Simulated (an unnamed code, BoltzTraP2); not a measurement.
# Strain and the band edges of Fluorine

Aim: how do the band edges of Fluorine move and split under small strains?

Main program and level: unnamed code; DFT PBEsol, scalar-relativistic, plane waves, PAW.

### Step 1. The structure

Symmetry: C2/m, No. 12, monoclinic system. The conventional cell has a = 5.500 Å, b = 3.280 Å, c = 7.284 Å, α = 90.00°, β = 102.17°, γ = 90.00°. Nearest to F lie 1 F at 1.44 Å. F has 1 F at 1.45 Å nearest.

As a file:

```cif
data_structure
_symmetry_space_group_name_H-M 'C2/m'
_symmetry_Int_Tables_number 12
_cell_length_a 5.5000
_cell_length_b 3.2800
_cell_length_c 7.2838
_cell_angle_alpha 90.000
_cell_angle_beta 102.174
_cell_angle_gamma 90.000
_cell_volume 128.45
loop_
_atom_site_label
_atom_site_type_symbol
_atom_site_symmetry_multiplicity
_atom_site_Wyckoff_symbol
_atom_site_fract_x
_atom_site_fract_y
_atom_site_fract_z
_atom_site_occupancy
F1 F 4 i 0.05040 0.00000 0.09960 1
F2 F 4 i 0.50500 0.00000 0.60000 1
```

### Step 2. The cell as tabulated

The cell keeps its given size, so that the results do not carry the functional's error in volume. The ions relax in it.

The input, input.yaml:

```yaml
crystal:
  lattice:
    - [2.75, -1.64, 0.0]
    - [2.75, 1.64, 0.0]
    - [-1.536012, 0.0, 7.120017]
  atoms:
    - { symbol: F, position: [0.0504, 0.0504, 0.0996] }
    - { symbol: F, position: [0.9496, 0.9496, 0.9004] }
    - { symbol: F, position: [0.505, 0.505, 0.6] }
    - { symbol: F, position: [0.495, 0.495, 0.4] }
kpoints:
  mp_grid: { grid: [10, 10, 4] }
hamiltonian:
  xc: pbesol
scf:
  occupations: { method: gaussian, width: 0.02 }
output:
  forces: true
  stress: true
  eigenvalues: true
  populations: true
  write_density: true
  write_potential: true
  elf: true
  volumetric_format: npy
relax:
  adjacent_minimum: "off"
  f_tol: 0.001
  max_steps: 60
```

Command:

```bash
> dft run input.yaml --threads 2 --pin off --max-ram 5120MiB --backend cpu --events-out ev --progress --plain --runs-dir out
```

Numbers of over 12 decimals in the logs are rounded to 6 here.

The program printed:

```text
[...]
atoms:
    - { symbol: F, position: [0.062856, 0.062856, 0.094213] }
    - { symbol: F, position: [0.937144, 0.937144, 0.905787] }
    - { symbol: F, position: [0.499713, 0.499713, 0.596109] }
    - { symbol: F, position: [0.500287, 0.500287, 0.403891] }
--- Löwdin populations: 4 sites ---
  site symbol       q [e]
     0      F      6.9829
     1      F      6.9829
     2      F      6.9835
     3      F      6.9835
  spilling = 0.002397 (of n_electrons = 28.000000)
[key lines of the parts left out:]
SCF converged after 4 iterations
Free energy (F): -3190.617865 eV
Fermi energy:    -2.045536 eV
P = ⅓ Tr σ = 0.3266 GPa (3.266 kbar)
```

Elapsed: 23 s, on 2 threads of Arm Neoverse V2, shared host; peak memory 0.39 GiB; 45 s of CPU time.

The steps of the relaxation:

```csv
step,energy less that of the first step (eV),largest force component (eV/Å)
1,0.0000,1.3985
2,-0.0480,0.6625
3,-0.0594,0.2639
4,-0.0602,0.0572
5,-0.0607,0.0032
6,-0.0607,0.0247
7,-0.0607,0.0011
8,-0.0607,0.0010
9,-0.0607,0.0004
```

The run keeps the 4 symmetry operations that it works with, so distortions that break them were not tested.

The atoms that moved most (Å):

```csv
atom,dx,dy,dz,length
F1,0.077,0.000,-0.038,0.086
F2,-0.077,0.000,0.038,0.086
F4,0.023,0.000,0.028,0.036
F3,-0.023,0.000,-0.028,0.036
```

Final coordinates:

```xyz
4
Lattice="2.7500 -1.6400 0.0000 2.7500 1.6400 0.0000 -1.5360 0.0000 7.1200" Properties=species:S:1:pos:R:3 pbc="T T T"
F     0.2010    0.0000    0.6708
F     3.7630    0.0000    6.4492
F     1.8328    0.0000    4.2443
F     2.1312    0.0000    2.8757
```

Numbers from this step:

- free energy: -3190.6179 eV
- pressure: 0.3266 GPa
- energy per atom: -797.6545 eV
- volume per atom: 16.06 Å³
- VBM k: 0, 0, 0
- CBM k: 0, 0, 0
- gap on the ground-state mesh: 2.830 eV
- direct gap on the ground-state mesh: 2.830 eV

The relaxation ends 15 meV an atom lower, with a largest force component of 4.0e-4 eV/Å.

### Step 3. Curvature at the band edges

The curvature is taken from levels at small steps around each extremum, in 13 directions and at two step lengths.

The input, input.yaml:

```yaml
crystal:
  lattice:
    - [2.75, -1.64, 0.0]
    - [2.75, 1.64, 0.0]
    - [-1.536012, 0.0, 7.120017]
  atoms:
    - { symbol: F, position: [0.0628557908, 0.0628557908, 0.0942132704] }
    - { symbol: F, position: [0.9371442092, 0.9371442092, 0.9057867296] }
    - { symbol: F, position: [0.4997125422, 0.4997125422, 0.59610922] }
    - { symbol: F, position: [0.5002874578, 0.5002874578, 0.40389078] }
kpoints:
  mp_grid: { grid: [10, 10, 4] }
hamiltonian:
  xc: pbesol
scf:
  occupations: { method: gaussian, width: 0.01 }
  n_extra_bands: 10
output:
  eigenvalues: true
  eigenstates:
    kpoints:
      - [0.0, 0.0, 0.0]
      - [0.003501409, 0.003501409, -0.001955711]
      - [-0.002088113, 0.002088113, 0.0]
      - [0.0, 0.0, 0.009065487]
      - [0.000999351, 0.003952389, -0.001382897]
      - [0.003952389, 0.000999351, -0.001382897]
      - [0.00247587, 0.00247587, 0.005027371]
      - [0.00247587, 0.00247587, -0.007793164]
      [... 151 more points cut here ...]
checkpoint:
  read: start.run
  write: ck
  compress: false
  write_wavefunctions: false
  write_every: 100000
```

The program printed:

```text
Warning: checkpoint.read: basis.xc_grid differs: saved 2, current 1 (points along each axis for each point of the dense box; where the key is left out runs that use forces, runs that use the stress, dielectric runs by a finite field, finite-displacement phonons, runs of phonons.displacement_patterns under a GGA or a meta-GGA, phonons by method: dfpt, dielectric runs by the response, runs on support functions, runs on [...]
[...]
--- Band table (eV; the first three rows and the last of 117) ---
  k-point 0: bands = [... 10 lower, -3.6668, -3.6660, -3.5557, -3.4607, -0.6303, 0.4171, 5.5576, 7.6580, ... 6 higher]
  k-point 1: bands = [... 10 lower, -3.6589, -3.6358, -3.5675, -3.4884, -0.4820, 0.2544, 5.7784, 7.0985, ... 6 higher]
  k-point 2: bands = [... 10 lower, -3.6482, -3.5834, -3.5791, -3.5432, -0.1229, -0.1190, 6.3273, 6.3692, ... 6 higher]
  k-point 116: bands = [... 10 lower, -4.0134, -3.9734, -3.6516, -3.6386, 0.0024, 0.0305, 10.1877, 10.3486, ... 6 higher]
[key lines of the parts left out:]
SCF converged after 2 iterations
Free energy (F): -3190.618147 eV
Fermi energy:    -2.045475 eV
```

It took 5 s on 2 threads; peak memory 0.38 GiB; 9.8 s of CPU time.

Numbers from this step:

```
free energy                     : -3190.6181 eV
gap                             : 2.830 eV
least direct gap at the extrema : 2.830 eV
```

Principal masses from central differences at 0.008 and 0.03 1/Å; none where several bands meet, where no mass tensor could be fitted or where the gap at the point is too small for a parabola; further search points (duplicates, points on the flank of a listed extremum, points without a mass tensor) are left out. Band extrema:

```csv
band,point,k1,k2,k3,valleys in the zone,degeneracy,E - E_VBM (eV),direct gap there (eV),m1 (m_e),m2 (m_e),m3 (m_e),DOS mass of one valley (m_e),conductivity mass (m_e),non-parabolicity (1/eV)
conduction,Γ,0,0,0,1,1,2.83,2.83,1.17,3.67,4.36,2.66,2.22,-
valence,Γ,0,0,0,1,1,0,2.83,-,-,-,-,-,-
```

The refined gap is 2.830 eV, within a few meV of the value on the ground-state mesh.

### Step 4. Strained cell: uniform, +0.5 %

Uniform scaling of the cell gives the volume potentials and the stiffness against it.

The cell differs from the one that the last finished run ended in (a 3.202 → 3.218 Å, b 3.202 → 3.218 Å, c 7.284 → 7.320 Å).

The input, input.yaml:

```yaml
crystal:
  lattice:
    - [2.76375, -1.6482, 0.0]
    - [2.76375, 1.6482, 0.0]
    - [-1.54369206, 0.0, 7.155617085]
  atoms:
    - { symbol: F, position: [0.0628557908, 0.0628557908, 0.0942132704] }
    - { symbol: F, position: [0.9371442092, 0.9371442092, 0.9057867296] }
    - { symbol: F, position: [0.4997125422, 0.4997125422, 0.59610922] }
    - { symbol: F, position: [0.5002874578, 0.5002874578, 0.40389078] }
kpoints:
  mp_grid: { grid: [6, 6, 4] }
hamiltonian:
  xc: pbesol
scf:
  occupations: { method: gaussian, width: 0.01 }
  n_extra_bands: 7
output:
  forces: true
  stress: true
  eigenvalues: true
  eigenstates: { kpoints: [[0.0, 0.0, 0.0], [0.0, 0.0, 0.0]] }
  write_potential: true
  volumetric_format: npy
relax:
  adjacent_minimum: "off"
  f_tol: 0.002
  max_steps: 30
```

The program printed:

```text
[...]
Crystal: 4 atoms, lattice volume = 65.191 Å³
Basis set: ecut = 420 eV, 1313 PW (Γ), exchange–correlation on 48×48×100 points (8 copies of the dense FFT grid, shifted against one another)
Bands: 21, of which v1, the nominal top of the filled ones, is band 14 counted from 1 (13 counted from 0)
Symmetry: 4 space group operations
[...]
--- Relaxed structure (7 steps of the walk, 6 accepted, 0 SCFs on fresh bases) ---
  F+E_penalty+E_count = -3190.61943026 eV   max|allowed force component| = 3.158e-4 eV/Å
  atoms:
    - { symbol: F, position: [0.062053, 0.062053, 0.093859] }
    - { symbol: F, position: [0.937947, 0.937947, 0.906141] }
    - { symbol: F, position: [0.500079, 0.500079, 0.595682] }
    - { symbol: F, position: [0.499921, 0.499921, 0.404318] }
[key lines of the parts left out:]
SCF converged after 5 iterations
Free energy (F): -3190.619430 eV
Fermi energy:    -2.128533 eV
P = ⅓ Tr σ = 0.2775 GPa (2.775 kbar)
```

The job ended after 8.1 s (2 threads; peak memory 0.34 GiB).

The steps of the relaxation:

```csv
step,energy less that of the first step (eV),largest force component (eV/Å)
1,0.0000,0.2488
2,-0.0015,0.1046
3,-0.0018,0.0157
4,-0.0018,0.0075
5,-0.0018,0.0024
6,-0.0018,0.0205
7,-0.0018,0.0003
```

Relaxation step 6 was tried and not accepted.

The run keeps the 4 symmetry operations that it works with, so distortions that break them were not tested.

A gap read on the k-mesh alone can miss the band edges.

From the run's Fermi level; bands 1 to 14 are filled. Levels at the listed points:

```csv
k1,k2,k3,band 12 (eV),band 13 (eV),band 14 (eV),band 15 (eV),band 16 (eV),band 17 (eV)
0,0,0,-1.622,-1.515,-1.425,1.425,2.453,7.555
0,0,0,-1.622,-1.515,-1.425,1.425,2.453,7.555
```

The pressure is 0.28 GPa.

### Step 5. Strained cell: uniform, -0.5 %

The same strain reversed: the difference of the two runs gives the linear term.

The cell differs from the one that the last finished run ended in (a 3.218 → 3.186 Å, b 3.218 → 3.186 Å, c 7.320 → 7.247 Å).

Edit input.yaml of step 4 so:

```diff
@@ -2,5 +2,5 @@
   lattice:
-    - [2.76375, -1.6482, 0.0]
-    - [2.76375, 1.6482, 0.0]
-    - [-1.54369206, 0.0, 7.155617085]
+    - [2.73625, -1.6318, 0.0]
+    - [2.73625, 1.6318, 0.0]
+    - [-1.52833194, 0.0, 7.084416915]
   atoms:
```

The program printed:

```text
[...]
Crystal: 4 atoms, lattice volume = 63.264 Å³
Basis set: ecut = 420 eV, 1253 PW (Γ), exchange–correlation on 48×48×100 points (8 copies of the dense FFT grid, shifted against one another)
Bands: 21, of which v1, the nominal top of the filled ones, is band 14 counted from 1 (13 counted from 0)
Symmetry: 4 space group operations
[...]
--- Relaxed structure (5 steps of the walk, 5 accepted, 0 SCFs on fresh bases) ---
  F+E_penalty+E_count = -3190.61534312 eV   max|allowed force component| = 9.849e-4 eV/Å
  atoms:
    - { symbol: F, position: [0.063837, 0.063837, 0.094528] }
    - { symbol: F, position: [0.936163, 0.936163, 0.905472] }
    - { symbol: F, position: [0.499240, 0.499240, 0.596524] }
    - { symbol: F, position: [0.500760, 0.500760, 0.403476] }
[key lines of the parts left out:]
SCF converged after 5 iterations
Free energy (F): -3190.615343 eV
Fermi energy:    -1.960390 eV
P = ⅓ Tr σ = 0.3783 GPa (3.783 kbar)
```

The job ended after 6 s (2 threads; peak memory 0.33 GiB; 12 s of CPU time).

Step by step:

```csv
step,energy less that of the first step (eV),largest force component (eV/Å)
1,0.0000,0.2589
2,-0.0016,0.0997
3,-0.0019,0.0052
4,-0.0019,0.0067
5,-0.0019,0.0010
```

Forces are held to the 4 operations that the run works with; a distortion that breaks them can't arise in this run.

Final coordinates:

```
F
1.0
     2.73625   -1.63180    0.00000
     2.73625    1.63180    0.00000
    -1.52833    0.00000    7.08442
F
4
Direct
  0.06384 0.06384 0.09453
  0.93616 0.93616 0.90547
  0.49924 0.49924 0.59652
  0.50076 0.50076 0.40348
```

From the run's Fermi level; bands 1 to 14 are filled. Levels at the listed points:

```csv
k1,k2,k3,band 12 (eV),band 13 (eV),band 14 (eV),band 15 (eV),band 16 (eV),band 17 (eV)
0,0,0,-1.619,-1.506,-1.406,1.406,2.472,7.652
0,0,0,-1.619,-1.506,-1.406,1.406,2.472,7.652
```

The pressure is 0.38 GPa.

### Step 6. Strained cell: along x, +0.5 %

A stretch along x gives the potentials and stresses for that axis.

The cell differs from the one that the last finished run ended in (a 3.186 → 3.214 Å, b 3.186 → 3.214 Å, c 7.247 → 7.285 Å, γ 61.6 → 61.4°).

Edit input.yaml of step 5 so:

```diff
@@ -2,5 +2,5 @@
   lattice:
-    - [2.73625, -1.6318, 0.0]
-    - [2.73625, 1.6318, 0.0]
-    - [-1.52833194, 0.0, 7.084416915]
+    - [2.76375, -1.64, 0.0]
+    - [2.76375, 1.64, 0.0]
+    - [-1.54369206, 0.0, 7.120017]
   atoms:
```

The program printed:

```text
[...]
Crystal: 4 atoms, lattice volume = 64.544 Å³
Basis set: ecut = 420 eV, 1297 PW (Γ), exchange–correlation on 48×48×100 points (8 copies of the dense FFT grid, shifted against one another)
Bands: 21, of which v1, the nominal top of the filled ones, is band 14 counted from 1 (13 counted from 0)
Symmetry: 4 space group operations
[...]
--- Relaxed structure (3 steps of the walk, 3 accepted, 0 SCFs on fresh bases) ---
  F+E_penalty+E_count = -3190.61859619 eV   max|allowed force component| = 3.685e-4 eV/Å
  atoms:
    - { symbol: F, position: [0.062700, 0.062700, 0.094206] }
    - { symbol: F, position: [0.937300, 0.937300, 0.905794] }
    - { symbol: F, position: [0.500027, 0.500027, 0.596139] }
    - { symbol: F, position: [0.499973, 0.499973, 0.403861] }
[key lines of the parts left out:]
SCF converged after 5 iterations
Free energy (F): -3190.618596 eV
Fermi energy:    -2.072319 eV
P = ⅓ Tr σ = 0.3107 GPa (3.107 kbar)
```

Run time: 3.9 s. Hardware: 2 threads; peak memory 0.33 GiB.

No atom moved by 0.005 Å in the relaxation.

From the run's Fermi level; bands 1 to 14 are filled. Levels at the listed points:

```csv
k1,k2,k3,band 12 (eV),band 13 (eV),band 14 (eV),band 15 (eV),band 16 (eV),band 17 (eV)
0,0,0,-1.623,-1.515,-1.418,1.418,2.458,7.585
0,0,0,-1.623,-1.515,-1.418,1.418,2.458,7.585
```

### Step 7. Strained cell: along x, -0.5 %

The opposite sign, so that central differences cancel the even orders.

The cell differs from the one that the last finished run ended in (a 3.214 → 3.190 Å, b 3.214 → 3.190 Å, γ 61.4 → 61.9°; other edges change by under 0.2 %).

Edit input.yaml of step 6 so:

```diff
@@ -2,5 +2,5 @@
   lattice:
-    - [2.76375, -1.64, 0.0]
-    - [2.76375, 1.64, 0.0]
-    - [-1.54369206, 0.0, 7.120017]
+    - [2.73625, -1.64, 0.0]
+    - [2.73625, 1.64, 0.0]
+    - [-1.52833194, 0.0, 7.120017]
   atoms:
```

The program printed:

```text
[...]
Crystal: 4 atoms, lattice volume = 63.901 Å³
Basis set: ecut = 420 eV, 1267 PW (Γ), exchange–correlation on 48×48×100 points (8 copies of the dense FFT grid, shifted against one another)
Bands: 21, of which v1, the nominal top of the filled ones, is band 14 counted from 1 (13 counted from 0)
Symmetry: 4 space group operations
[...]
--- Relaxed structure (3 steps of the walk, 3 accepted, 0 SCFs on fresh bases) ---
  F+E_penalty+E_count = -3190.61653162 eV   max|allowed force component| = 6.678e-4 eV/Å
  atoms:
    - { symbol: F, position: [0.063270, 0.063270, 0.094156] }
    - { symbol: F, position: [0.936730, 0.936730, 0.905844] }
    - { symbol: F, position: [0.499199, 0.499199, 0.596047] }
    - { symbol: F, position: [0.500801, 0.500801, 0.403953] }
[key lines of the parts left out:]
SCF converged after 5 iterations
Free energy (F): -3190.616532 eV
Fermi energy:    -2.017988 eV
P = ⅓ Tr σ = 0.3416 GPa (3.416 kbar)
```

It took 3.8 s on 2 threads; peak memory 0.33 GiB.

Hardly anything moved in the relaxation; the energy changed by under 0.2 meV an atom.

From the run's Fermi level; bands 1 to 14 are filled. Levels at the listed points:

```csv
k1,k2,k3,band 12 (eV),band 13 (eV),band 14 (eV),band 15 (eV),band 16 (eV),band 17 (eV)
0,0,0,-1.616,-1.506,-1.413,1.413,2.466,7.621
0,0,0,-1.616,-1.506,-1.413,1.413,2.466,7.621
```

### Step 8. Strained cell: along y, +0.5 %

A stretch along y gives the potentials and stresses for that axis.

Edit input.yaml of step 7 so:

```diff
@@ -2,5 +2,5 @@
   lattice:
-    - [2.73625, -1.64, 0.0]
-    - [2.73625, 1.64, 0.0]
-    - [-1.52833194, 0.0, 7.120017]
+    - [2.75, -1.6482, 0.0]
+    - [2.75, 1.6482, 0.0]
+    - [-1.536012, 0.0, 7.120017]
   atoms:
```

The program printed:

```text
[...]
Crystal: 4 atoms, lattice volume = 64.544 Å³
Basis set: ecut = 420 eV, 1293 PW (Γ), exchange–correlation on 48×48×100 points (8 copies of the dense FFT grid, shifted against one another)
Bands: 21, of which v1, the nominal top of the filled ones, is band 14 counted from 1 (13 counted from 0)
Symmetry: 4 space group operations
[...]
--- Relaxed structure (2 steps of the walk, 2 accepted, 0 SCFs on fresh bases) ---
  F+E_penalty+E_count = -3190.61829479 eV   max|allowed force component| = 1.235e-3 eV/Å
  atoms:
    - { symbol: F, position: [0.0628557908, 0.0628557908, 0.094213] }
    - { symbol: F, position: [0.9371442092, 0.9371442092, 0.905787] }
    - { symbol: F, position: [0.499713, 0.499713, 0.596109] }
    - { symbol: F, position: [0.5002874578, 0.5002874578, 0.403891] }
[key lines of the parts left out:]
SCF converged after 2 iterations
Free energy (F): -3190.618295 eV
Fermi energy:    -2.073915 eV
P = ⅓ Tr σ = 0.3120 GPa (3.120 kbar)
```

Run time: 2.4 s. Hardware: 2 threads; peak memory 0.33 GiB; 4.5 s of CPU time.

From the run's Fermi level; bands 1 to 14 are filled. Levels at the listed points:

```csv
k1,k2,k3,band 12 (eV),band 13 (eV),band 14 (eV),band 15 (eV),band 16 (eV),band 17 (eV)
0,0,0,-1.622,-1.511,-1.42,1.42,2.46,7.587
0,0,0,-1.622,-1.511,-1.42,1.42,2.46,7.587
```

### Step 9. Strained cell: along y, -0.5 %

The same strain reversed: the difference of the two runs gives the linear term.

Edit input.yaml of step 8 so:

```diff
@@ -2,4 +2,4 @@
   lattice:
-    - [2.75, -1.6482, 0.0]
-    - [2.75, 1.6482, 0.0]
+    - [2.75, -1.6318, 0.0]
+    - [2.75, 1.6318, 0.0]
     - [-1.536012, 0.0, 7.120017]
```

The program printed:

```text
[...]
Crystal: 4 atoms, lattice volume = 63.901 Å³
Basis set: ecut = 420 eV, 1277 PW (Γ), exchange–correlation on 48×48×100 points (8 copies of the dense FFT grid, shifted against one another)
Bands: 21, of which v1, the nominal top of the filled ones, is band 14 counted from 1 (13 counted from 0)
Symmetry: 4 space group operations
[...]
--- Relaxed structure (2 steps of the walk, 2 accepted, 0 SCFs on fresh bases) ---
  F+E_penalty+E_count = -3190.61684678 eV   max|allowed force component| = 5.597e-4 eV/Å
  atoms:
    - { symbol: F, position: [0.0628557908, 0.0628557908, 0.094213] }
    - { symbol: F, position: [0.9371442092, 0.9371442092, 0.905787] }
    - { symbol: F, position: [0.499713, 0.499713, 0.596109] }
    - { symbol: F, position: [0.5002874578, 0.5002874578, 0.403891] }
[key lines of the parts left out:]
SCF converged after 2 iterations
Free energy (F): -3190.616847 eV
Fermi energy:    -2.016456 eV
P = ⅓ Tr σ = 0.3431 GPa (3.431 kbar)
```

The job ended after 2.4 s (2 threads; peak memory 0.33 GiB; 4.5 s of CPU time).

From the run's Fermi level; bands 1 to 14 are filled. Levels at the listed points:

```csv
k1,k2,k3,band 12 (eV),band 13 (eV),band 14 (eV),band 15 (eV),band 16 (eV),band 17 (eV)
0,0,0,-1.616,-1.51,-1.41,1.41,2.465,7.619
0,0,0,-1.616,-1.51,-1.41,1.41,2.465,7.619
```

[end of part 1 of 2]

[Launcher and loader lines and one remark on files are left out of these logs.]

[Logs are printed without paths, hosts, clocks, repeated set-up lines and the standing remarks that a program may print on its own settings, such as how far it seeks lower states.]

[Hosts, paths, dates, database ids (printed as entryN), source tags and the programs' standing remarks are cut or masked in the printed files.]
